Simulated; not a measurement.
**Ta_Ga (+2) in a 72-atom cell of GaN (P6_3mc)**

Wanted: the geometry of Ta_Ga at charge +2 in GaN (P6_3mc), and the states that it brings. We take a cell of 72 host atoms with 1 Ga taken out and 1 Ta put in.

Program: an electronic-structure code. Level of theory: plane-wave PAW DFT, r2SCAN; relaxation and single points of a defect supercell at fixed charge in a uniform background. Results are calculated unless marked as measured.

### 1. Starting point

The cell holds 72 atoms: 35 Ga, 36 N and 1 Ta. Cell: a = 9.550 Å, b = 9.550 Å, c = 10.368 Å, α = 90.0°, β = 90.0°, γ = 120.0°. It derives from GaN (space group P6_3mc). Nearest the centre at fractional (0.444, 0.556, 0.500): Ta34 at 0.00 Å, N11 at 1.95 Å, N43 at 1.95 Å, N35 at 1.95 Å, N40 at 1.95 Å, Ga9 at 3.18 Å, Ga13 at 3.18 Å, Ga41 at 3.18 Å. The cell carries charge +2.

Coordinates:

```xyz
72
Lattice="9.5498 0.0000 0.0000 -4.7749 8.2704 0.0000 0.0000 0.0000 10.3677" Properties=species:S:1:pos:R:3 pbc="T T T"
Ga    1.5916    0.9189    2.5873
Ga    0.0000    1.8379    5.1792
N     1.5916    0.9189    4.5405
N     0.0000    1.8379    1.9486
Ga    1.5916    0.9189    7.7711
Ga    0.0000    1.8379   10.3630
N     1.5916    0.9189    9.7243
N     0.0000    1.8379    7.1324
Ga    0.0000    3.6757    2.5873
Ga   -1.5916    4.5947    5.1792
N     0.0000    3.6757    4.5405
N    -1.5916    4.5947    1.9486
Ga    0.0000    3.6757    7.7711
Ga   -1.5916    4.5947   10.3630
N     0.0000    3.6757    9.7243
N    -1.5916    4.5947    7.1324
Ga   -1.5916    6.4325    2.5873
Ga   -3.1833    7.3515    5.1792
N    -1.5916    6.4325    4.5405
N    -3.1833    7.3515    1.9486
Ga   -1.5916    6.4325    7.7711
Ga   -3.1833    7.3515   10.3630
N    -1.5916    6.4325    9.7243
N    -3.1833    7.3515    7.1324
Ga    4.7749    0.9189    2.5873
Ga    3.1833    1.8379    5.1792
N     4.7749    0.9189    4.5405
N     3.1833    1.8379    1.9486
Ga    4.7749    0.9189    7.7711
Ga    3.1833    1.8379   10.3630
N     4.7749    0.9189    9.7243
N     3.1833    1.8379    7.1324
Ga    3.1833    3.6757    2.5873
Ta    1.5916    4.5947    5.1792
N     3.1833    3.6757    4.5405
N     1.5916    4.5947    1.9486
Ga    3.1833    3.6757    7.7711
Ga    1.5916    4.5947   10.3630
N     3.1833    3.6757    9.7243
N     1.5916    4.5947    7.1324
Ga    1.5916    6.4325    2.5873
Ga    0.0000    7.3515    5.1792
N     1.5916    6.4325    4.5405
N     0.0000    7.3515    1.9486
Ga    1.5916    6.4325    7.7711
Ga    0.0000    7.3515   10.3630
N     1.5916    6.4325    9.7243
N     0.0000    7.3515    7.1324
Ga    7.9582    0.9189    2.5873
Ga    6.3665    1.8379    5.1792
N     7.9582    0.9189    4.5405
N     6.3665    1.8379    1.9486
Ga    7.9582    0.9189    7.7711
Ga    6.3665    1.8379   10.3630
N     7.9582    0.9189    9.7243
N     6.3665    1.8379    7.1324
Ga    6.3665    3.6757    2.5873
Ga    4.7749    4.5947    5.1792
N     6.3665    3.6757    4.5405
N     4.7749    4.5947    1.9486
Ga    6.3665    3.6757    7.7711
Ga    4.7749    4.5947   10.3630
N     6.3665    3.6757    9.7243
N     4.7749    4.5947    7.1324
Ga    4.7749    6.4325    2.5873
Ga    3.1833    7.3515    5.1792
N     4.7749    6.4325    4.5405
N     3.1833    7.3515    1.9486
Ga    4.7749    6.4325    7.7711
Ga    3.1833    7.3515   10.3630
N     4.7749    6.4325    9.7243
N     3.1833    7.3515    7.1324
```

The host's dielectric constants go in as inputs: (5.83, 5.83, 6.02) for the electrons alone, (10.10, 10.10, 11.19) with the ions, computed on the host (DFPT, PBEsol, on the r2SCAN cell), and a cell off the functional's own equilibrium shifts the ionic part.

The cell's shortest repeat is 9.5 Å.

### 2. Relaxation, r2SCAN

Random displacements of about 0.05 Å break the site symmetry at the start, so that the relaxation can reach a distorted minimum if there is one. Forces are taken at one point at (¼, ¼, ¼). The cell holds 2 electrons fewer than the neutral one, with a uniform background that keeps it neutral on the whole.

File qp2.relax/input.yaml:

```yaml
crystal:
  lattice:
    - [3.18327254, 0.0, 0.0]
    - [-1.59163627, 2.75679489, 0.0]
    - [0.0, 0.0, 5.18383161]
  atoms:
    - { symbol: Ga, position: [0.66666667, 0.33333333, 0.49910624] }
    - { symbol: Ga, position: [0.33333333, 0.66666667, 0.99910624] }
    - { symbol: "N", position: [0.66666667, 0.33333333, 0.87589376] }
    - { symbol: "N", position: [0.33333333, 0.66666667, 0.37589376] }
  supercell: [3, 3, 2]
  defects: [{ substitution: { at: 33, symbol: Ta } }]
total_charge: 2
basis:
  ecutwfc: 500
  xc_grid: 2
hamiltonian:
  xc: r2scan
  pseudopotentials: { kind: paw, paw: { folder: soft_1 } }
kpoints:
  mp_grid: { grid: [1, 1, 1], shift: [0.25, 0.25, 0.25] }
scf:
  occupations: { method: fixed }
  max_iter: 100
output:
  forces: true
  charged_corrections: { epsilon: [5.83, 5.83, 6.02], static_epsilon: [10.1, 10.1, 11.19] }
relax:
  f_tol: 0.02
  max_steps: 80
  random_displacement: { amplitude: 0.05, seed: 4935 }
checkpoint:
  write: "../qp2.relax.run"
  compress: false
  write_wavefunctions: true
  write_every: 100000
```

Started as:

```bash
$ dft run input.yaml --threads 4 --pin off --max-ram 15073MiB --backend cpu --events-out ev --progress --plain --runs-dir out
```

Numbers of over 12 decimals in the logs are rounded to 6 here.

The program printed:

```text
[... repeated set-up lines and file paths are left out, and long positions are rounded to six places ...]
Engine: dft, aarch64-unknown-linux-gnu
Pseudopotentials: kind: paw
Pseudopotential: Ga, paw, valence charge 13, recommended cutoff 500 eV (meta_gga), soft_1/Ga.paw
Pseudopotential: N, paw, valence charge 5, recommended cutoff 500 eV (meta_gga), soft_1/N.paw
Pseudopotential: Ta, paw, valence charge 13, recommended cutoff 500 eV (meta_gga), soft_1/Ta.paw
Functional definition: r2SCAN
  parameter k0 = 0.174
  parameter k1 = 0.065
  parameter a1 = 4.9479
  exchange = r2scan_x(k0 = k0, k1 = k1, a1 = a1)
  correlation = r2scan_c
Crystal: 72 atoms, lattice volume = 818.845 Å³
Basis set: ecut = 500 eV, 20899 PW (Γ), exchange–correlation on 144×144×160 points (8 copies of the dense FFT grid, shifted against one another)
Bands: 395, of which v1, the nominal top of the filled ones, is band 323 counted from 1 (322 counted from 0)
Symmetry: 1 space group operations
k-points: 1
Non-local potential: Ga, projectors of the file, l = 0: 2, l = 1: 2, l = 2: 3, l = 3: 1
Non-local potential: N, projectors of the file, l = 0: 2, l = 1: 2, l = 2: 1
Non-local potential: Ta, projectors of the file, l = 0: 3, l = 1: 2, l = 2: 2, l = 3: 1
PAW form: soft (Blöchl's): semilocal exchange-correlation on the pseudo side does not see the compensation charge
PAW frozen core: Ga, regenerated for the run's functional (the file was generated under x = pbe(κ = 0.804, μ = 0.219515), c = pbe(β = 0.066725))
PAW frozen core: N, regenerated for the run's functional (the file was generated under x = pbe(κ = 0.804, μ = 0.219515), c = pbe(β = 0.066725))
PAW frozen core: Ta, regenerated for the run's functional (the file was generated under x = pbe(κ = 0.804, μ = 0.219515), c = pbe(β = 0.066725))
PAW one-centre angular grid: Ga, 590 points (default); XC on 160 Gauss nodes
PAW one-centre angular grid: N, 302 points (default); XC on 160 Gauss nodes
PAW one-centre angular grid: Ta, 590 points (default); XC on 160 Gauss nodes
Initial density: superposition of atomic densities (chi_scale 0.1, normalization cell, long waves kept (reshape's long-wave potential 0.17 eV rms))
Initial wavefunctions: pseudopotential atomic-orbital guess
Functional: x = r2scan, c = r2scan; τ floored in thin density (d = 2e-4 eV/Å³)
SCF iter   1: F=—  HF=-156548.339628 eV  |F-HF|=—  |Δ(HF+E_count)|=         —  Δρ=1.25e-1  dr2=9.79e1  dr2_τ=1.05e1  ethr=3.10e-3  ⟨swp⟩=4.0  Hψ=1040  notcnv=0  defer=67
preconditioner: auto → Resta (q_TF=auto, 2.623 Å⁻¹)  ε∞=4.4  [insulator: Δε(μ)=3.872 eV  Ē_g=17.818 eV  n_scr=236 (ndim 8)  ℏωp=32.8 eV  f_vac=0.000  ε∞_Penn≈4.4]
SCF iter   2: F=—  HF=-156526.006552 eV  |F-HF|=—  |Δ(HF+E_count)|=    2.23e1  Δρ=5.42e-2  dr2=1.36e1  dr2_τ=1.54e0  ethr=3.10e-3  ⟨swp⟩=2.0  Hψ=756  notcnv=0  defer=70
SCF iter   3: F=—  HF=-156526.802793 eV  |F-HF|=—  |Δ(HF+E_count)|=   7.96e-1  Δρ=1.91e-2  dr2=2.44e0  dr2_τ=2.02e-1  ethr=2.10e-3  ⟨swp⟩=2.0  Hψ=331  notcnv=0  defer=70
SCF iter   4: F=—  HF=-156526.625839 eV  |F-HF|=—  |Δ(HF+E_count)|=   1.77e-1  Δρ=5.19e-3  dr2=1.93e-1  dr2_τ=3.36e-2  ethr=3.78e-4  ⟨swp⟩=2.0  Hψ=650  notcnv=0  defer=70
SCF iter   5: F=—  HF=-156526.665458 eV  |F-HF|=—  |Δ(HF+E_count)|=   3.96e-2  Δρ=2.85e-3  dr2=5.65e-2  dr2_τ=9.16e-3  ethr=2.99e-5  ⟨swp⟩=3.0  Hψ=655  notcnv=0  defer=70
SCF iter   6: F=—  HF=-156526.665709 eV  |F-HF|=—  |Δ(HF+E_count)|=   2.51e-4  Δρ=5.02e-4  dr2=3.34e-3  dr2_τ=3.97e-4  ethr=8.75e-6  ⟨swp⟩=2.0  Hψ=650  notcnv=0  defer=70
SCF iter   7: F=—  HF=-156526.666062 eV  |F-HF|=—  |Δ(HF+E_count)|=   3.53e-4  Δρ=1.48e-4  dr2=1.77e-4  dr2_τ=1.43e-5  ethr=5.17e-7  ⟨swp⟩=2.0  Hψ=719  notcnv=0  defer=70
SCF iter   8: F=—  HF=-156526.666166 eV  |F-HF|=—  |Δ(HF+E_count)|=   1.04e-4  Δρ=9.24e-5  dr2=6.26e-5  dr2_τ=6.61e-6  ethr=2.74e-8  ⟨swp⟩=2.0  Hψ=648  notcnv=0  defer=70
SCF iter   9: F=-156526.666145 eV  HF=-156526.666147 eV  |F-HF|=1.83e-6  |Δ(HF+E_count)|=   1.93e-5  Δρ=2.34e-5  dr2=3.49e-6  dr2_τ=1.65e-7  ethr=1.55e-9  ⟨swp⟩=3.0  Hψ=1368  notcnv=0
SCF 1 converged in 9 iterations: F = -156526.666145 eV  dr2 = 3.49e-6
  greatest PAW one-centre occupation: 1.000 electrons in one spin orbital (limit 2), on the Ta atom at site 33 (counted from 0), in its partial waves of l = 0
relax step   1: F+E_penalty+E_count = -156526.66614500 eV  Δ(F+E_penalty+E_count) = +0.000e0 eV  max|allowed force component| = 2.740e0 eV/Å  Δτ_max = 0.0000 Å  (9 SCF iters, dr2 threshold 1.00e-5 eV, accepted)
[... the SCF cycles and remarks between the steps are left out from here to the last step ...]
relax step   2: F+E_penalty+E_count = -156528.84057290 eV  Δ(F+E_penalty+E_count) = -2.174e0 eV  max|allowed force component| = 9.848e-1 eV/Å  Δτ_max = 0.0791 Å  (7 SCF iters, dr2 threshold 1.00e-4 eV, accepted)
relax step   3: F+E_penalty+E_count = -156529.00476042 eV  Δ(F+E_penalty+E_count) = -1.642e-1 eV  max|allowed force component| = 3.664e0 eV/Å  Δτ_max = 0.1235 Å  (6 SCF iters, dr2 threshold 6.06e-5 eV, accepted)
relax step   4: F+E_penalty+E_count = -156529.43459347 eV  Δ(F+E_penalty+E_count) = -4.298e-1 eV  max|allowed force component| = 5.639e-1 eV/Å  Δτ_max = 0.0950 Å  (6 SCF iters, dr2 threshold 1.00e-4 eV, accepted)
relax step   5: F+E_penalty+E_count = -156529.44750947 eV  Δ(F+E_penalty+E_count) = -1.292e-2 eV  max|allowed force component| = 1.109e-1 eV/Å  Δτ_max = 0.0269 Å  (5 SCF iters, dr2 threshold 1.99e-5 eV, accepted)
relax step   6: F+E_penalty+E_count = -156529.44617975 eV  Δ(F+E_penalty+E_count) = +1.330e-3 eV  max|allowed force component| = 1.264e-1 eV/Å  Δτ_max = 0.0216 Å  (6 SCF iters, dr2 threshold 7.69e-7 eV, rejected (line search))
relax step   7: F+E_penalty+E_count = -156529.45069670 eV  Δ(F+E_penalty+E_count) = -3.187e-3 eV  max|allowed force component| = 2.159e-2 eV/Å  Δτ_max = 0.0107 Å  (7 SCF iters, accepted)
SCF iter   1: F=—  HF=-156529.450153 eV  |F-HF|=—  |Δ(HF+E_count)|=         —  Δρ=1.83e-4  dr2=9.87e-5  dr2_τ=2.72e-4  ethr=1.28e-7  ⟨swp⟩=4.0  Hψ=889  notcnv=0  defer=70
SCF iter   2: F=—  HF=-156529.450766 eV  |F-HF|=—  |Δ(HF+E_count)|=   6.13e-4  Δρ=9.37e-5  dr2=2.46e-5  dr2_τ=5.67e-7  ethr=1.53e-8  ⟨swp⟩=2.0  Hψ=724  notcnv=0  defer=64
SCF iter   3: F=—  HF=-156529.450767 eV  |F-HF|=—  |Δ(HF+E_count)|=   5.27e-7  Δρ=1.36e-5  dr2=1.38e-6  dr2_τ=1.94e-7  ethr=3.81e-9  ⟨swp⟩=2.0  Hψ=644  notcnv=0  defer=64
SCF iter   4: F=—  HF=-156529.450768 eV  |F-HF|=—  |Δ(HF+E_count)|=   5.78e-7  Δρ=7.18e-6  dr2=3.75e-7  dr2_τ=6.46e-8  ethr=2.13e-10  ⟨swp⟩=2.0  Hψ=650  notcnv=0  defer=64
SCF iter   5: F=-156529.450768 eV  HF=-156529.450768 eV  |F-HF|=8.15e-10  |Δ(HF+E_count)|=   1.32e-8  Δρ=2.01e-6  dr2=3.22e-8  dr2_τ=1.61e-9  ethr=1.55e-11  ⟨swp⟩=2.0  Hψ=1317  notcnv=0
SCF 8 converged in 5 iterations: F = -156529.450768 eV  dr2 = 3.22e-8
relax step   8: F+E_penalty+E_count = -156529.45076752 eV  Δ(F+E_penalty+E_count) = -7.082e-5 eV  max|allowed force component| = 4.810e-3 eV/Å  Δτ_max = 0.0013 Å  (5 SCF iters, accepted)
NSCF: frozen V_eff on 1 k-points
the band table was solved once a step of the walk had ended and its energy, with any forces and stress, was formed, with the checks that follow a solve (1490 applications of the Hamiltonian). They found nothing against the state; [...]
iter 1 solved again at ethr=5.00e-12 eV; its pass at ethr=3.10e-3 eV (dr2=3.23e-8 eV) is discarded
SCF iter   1: F=—  HF=-156529.450768 eV  |F-HF|=—  |Δ(HF+E_count)|=         —  Δρ=2.01e-6  dr2=3.23e-8  dr2_τ=1.62e-9  ethr=5.00e-12  ⟨swp⟩=2.0  Hψ=1411  notcnv=0
SCF iter   2: F=-156529.450768 eV  HF=-156529.450768 eV  |F-HF|=2.68e-9  |Δ(HF+E_count)|=   2.10e-9  Δρ=1.24e-6  dr2=1.26e-8  dr2_τ=3.36e-10  ethr=5.00e-12  ⟨swp⟩=3.0  Hψ=931  notcnv=0
SCF 9 converged in 2 iterations: F = -156529.450768 eV  dr2 = 1.26e-8
NSCF: frozen V_eff on 1 k-points
the band table was solved once a step of the walk had ended and its energy, with any forces and stress, was formed, with the checks that follow a solve (1096 applications of the Hamiltonian). They found nothing against the state; [...]
SCF converged after 2 iterations
Free energy (F): -156529.450768 eV
Harris-Foulkes:  -156529.450768 eV  (|F-HF|=2.68e-9)
Internal energy: -156529.450768 eV  (E = F + TS)
E sigma→0 (E₀):  -156529.450768 eV
Fermi energy:    9.353085 eV
--- Per-component energies (eV) ---
  E_band       = -637.001039
  E_kinetic    = 8913.635920
  E_local      = -50369.055986  (includes V_loc(G=0)·N_el)
  E_nonlocal   = -1831.782379
  E_hartree    = 31767.714305
  E_xc         = -4401.045367
  E_vxc        = -5216.898363  (∫ρ·V_xc dr)
  E_paw        = -83412.684427  (= ΣΔE_a)
  E_vpaw       = -15951.209073  (= ΣTr[D̂ρ^β])
  E_aug_tail   = 0.000924  (compensation charges beyond the density's cutoff)
  E_vtau       = 282.879279  (kinetic-family band-sum trace: ∫τ·v_τ [+ j·A + Jᵃ·Aᵃ] dr)
  E_ewald      = -57171.555600
  E_core_change = -24.678157  (= ΣΔE_core)
  E_smearing   = -0.000000  (= −TS)
  E_closure    = 0.000000  (closes the sum)
  E_deformation_potential = 36.645117  (in the stress; not in F)
  Σ components = -156529.450768   (vs F -156529.450768, Δ=0.00e0)
--- Forces (eV/Å), atoms counted from 1 ---
  atom   1  Ga    -0.00014107    -0.00022956     0.00190689
  atom   2  Ga     0.00081549     0.00132074    -0.00121921
  [... 6 atoms left out ...]
  atom   9  Ga     0.00134616    -0.00003225     0.00057179
  [... 1 atom left out ...]
  atom  11  N     -0.00279248    -0.00481405     0.00111175
  [... 1 atom left out ...]
  atom  13  Ga     0.00208479    -0.00062301    -0.00053092
  [... 19 atoms left out ...]
  atom  33  Ga    -0.00043868     0.00108062     0.00081859
  atom  34  Ta     0.00122296     0.00365014    -0.00383894
  atom  35  N      0.00256301    -0.00065589    -0.00235465
  [... 4 atoms left out ...]
  atom  40  N     -0.00310999     0.00171425     0.00111085
  atom  41  Ga     0.00164056    -0.00044470    -0.00365252
  [... 1 atom left out ...]
  atom  43  N      0.00278450    -0.00438517     0.00453267
  [... 1 atom left out ...]
  atom  45  Ga     0.00090941    -0.00025805     0.00008722
  [... 27 atoms left out ...]
  max |Σ_I F_I| component: 8.34e-3 eV/Å
--- Charged-cell corrections in eV (Makov–Payne, q = +2.000 e, ε = [10.100, 10.100, 11.190]) ---
  F (periodic)     = -156529.450768  (uncorrected; the corrections below are reported, never added to it)
  E_corr1          = +0.839508  (monopole, q²α_M/2ε̄L, of the cell on which ε is isotropic)
  F Makov-Payne    = -156528.611259  (F + E_corr1; no measured alignment; for a localised charge, not one spread in a band: unchecked)
  no potential alignment in this run, which stands beside a crystal: run the host's input off dft write-host-input, and read the two finished runs by dft place-levels (neither reads a slab, a wire or a sheet, whose cell leaves a vacuum)
--- Band table (eV) ---
  k-point 0: bands = ["-60.0678", "-26.0963", "-26.0820", "-26.0770", [... 387 left out ...] "18.6728", "18.7187", "18.7363", "18.8136"]
--- Relaxed structure (8 steps of the walk, 7 accepted, 0 SCFs on fresh bases) ---
  F+E_penalty+E_count = -156529.45076752 eV   max|allowed force component| = 4.810e-3 eV/Å
  atoms:
    - { symbol: Ga, position: [0.222667, 0.110820, 0.249064] }
    - { symbol: Ga, position: [0.106913, 0.215965, 0.501425] }
    [... 6 atoms left out ...]
    - { symbol: Ga, position: [0.220194, 0.443560, 0.242952] }
    [... 1 atom left out ...]
    - { symbol: N, position: [0.222373, 0.445957, 0.437880] }
    [... 1 atom left out ...]
    - { symbol: Ga, position: [0.216176, 0.441431, 0.753208] }
    [... 19 atoms left out ...]
    - { symbol: Ga, position: [0.558107, 0.443076, 0.242725] }
    - { symbol: Ta, position: [0.445620, 0.555712, 0.497845] }
    - { symbol: N, position: [0.557199, 0.444010, 0.437944] }
    [... 4 atoms left out ...]
    - { symbol: N, position: [0.445496, 0.555903, 0.685733] }
    - { symbol: Ga, position: [0.557677, 0.781043, 0.243010] }
    [... 1 atom left out ...]
    - { symbol: N, position: [0.555316, 0.779032, 0.437906] }
    [... 1 atom left out ...]
    - { symbol: Ga, position: [0.559905, 0.785115, 0.753254] }
    [... 27 atoms left out ...]
```

Run time: 4.4 min. Hardware: 4 threads of Arm Neoverse V1, shared host; peak memory 2.8 GiB.

Step by step:

```csv
step,energy less that of the first step (eV),largest force component (eV/Å)
1,0.0000,2.7401
2,-2.1744,0.9848
3,-2.3386,3.6644
4,-2.7684,0.5639
5,-2.7814,0.1109
6,-2.7800,0.1264
7,-2.7846,0.0216
8,-2.7846,0.0048
```

Relaxation step 6 was tried and not accepted.

The atoms that moved most (Å, from the sites as typed, ahead of the random displacement, the mean shift of all atoms taken out):

```csv
atom,dx,dy,dz,length
Ga33,0.027,-0.016,-0.074,0.081
Ga9,-0.019,-0.012,-0.072,0.075
Ga41,0.001,0.022,-0.071,0.075
Ga37,0.054,-0.031,0.037,0.072
Ga45,0.003,0.056,0.035,0.066
Ga13,-0.047,-0.030,0.035,0.066
Ga10,-0.055,0.025,0.017,0.063
Ga42,-0.049,0.035,0.017,0.063
```

The largest force component ends at 0.0048 eV/Å, within the tolerance of 0.02 eV/Å. The energy fell by 2.78 eV, counted from the randomly displaced start.

Neighbours of Ta34 at the end:

```csv
atom,distance (Å)
N40,1.948
N35,1.948
N11,1.948
N43,1.949
N36,3.187
Ga58,3.232
Ga26,3.233
Ga41,3.233
Ga9,3.234
Ga33,3.235
Ga66,3.239
Ga2,3.240
Ga42,3.245
Ga10,3.245
Ga37,3.256
Ga13,3.257
```

[end of part 1 of 2]

[Logs are printed without paths, hosts, clocks, repeated set-up lines and the standing remarks that a program may print on its own settings, such as how far it seeks lower states.]

[Hosts, paths, dates, database ids (printed as entryN), source tags and the programs' standing remarks are cut or masked in the printed files.]

[A defect's name tells the site on which it was built; relaxed atoms can leave that site.]

[For some hosts the program warned that the k-mesh of the response run may be too coarse for force constants and the static dielectric constant; such warnings are not shown here.]
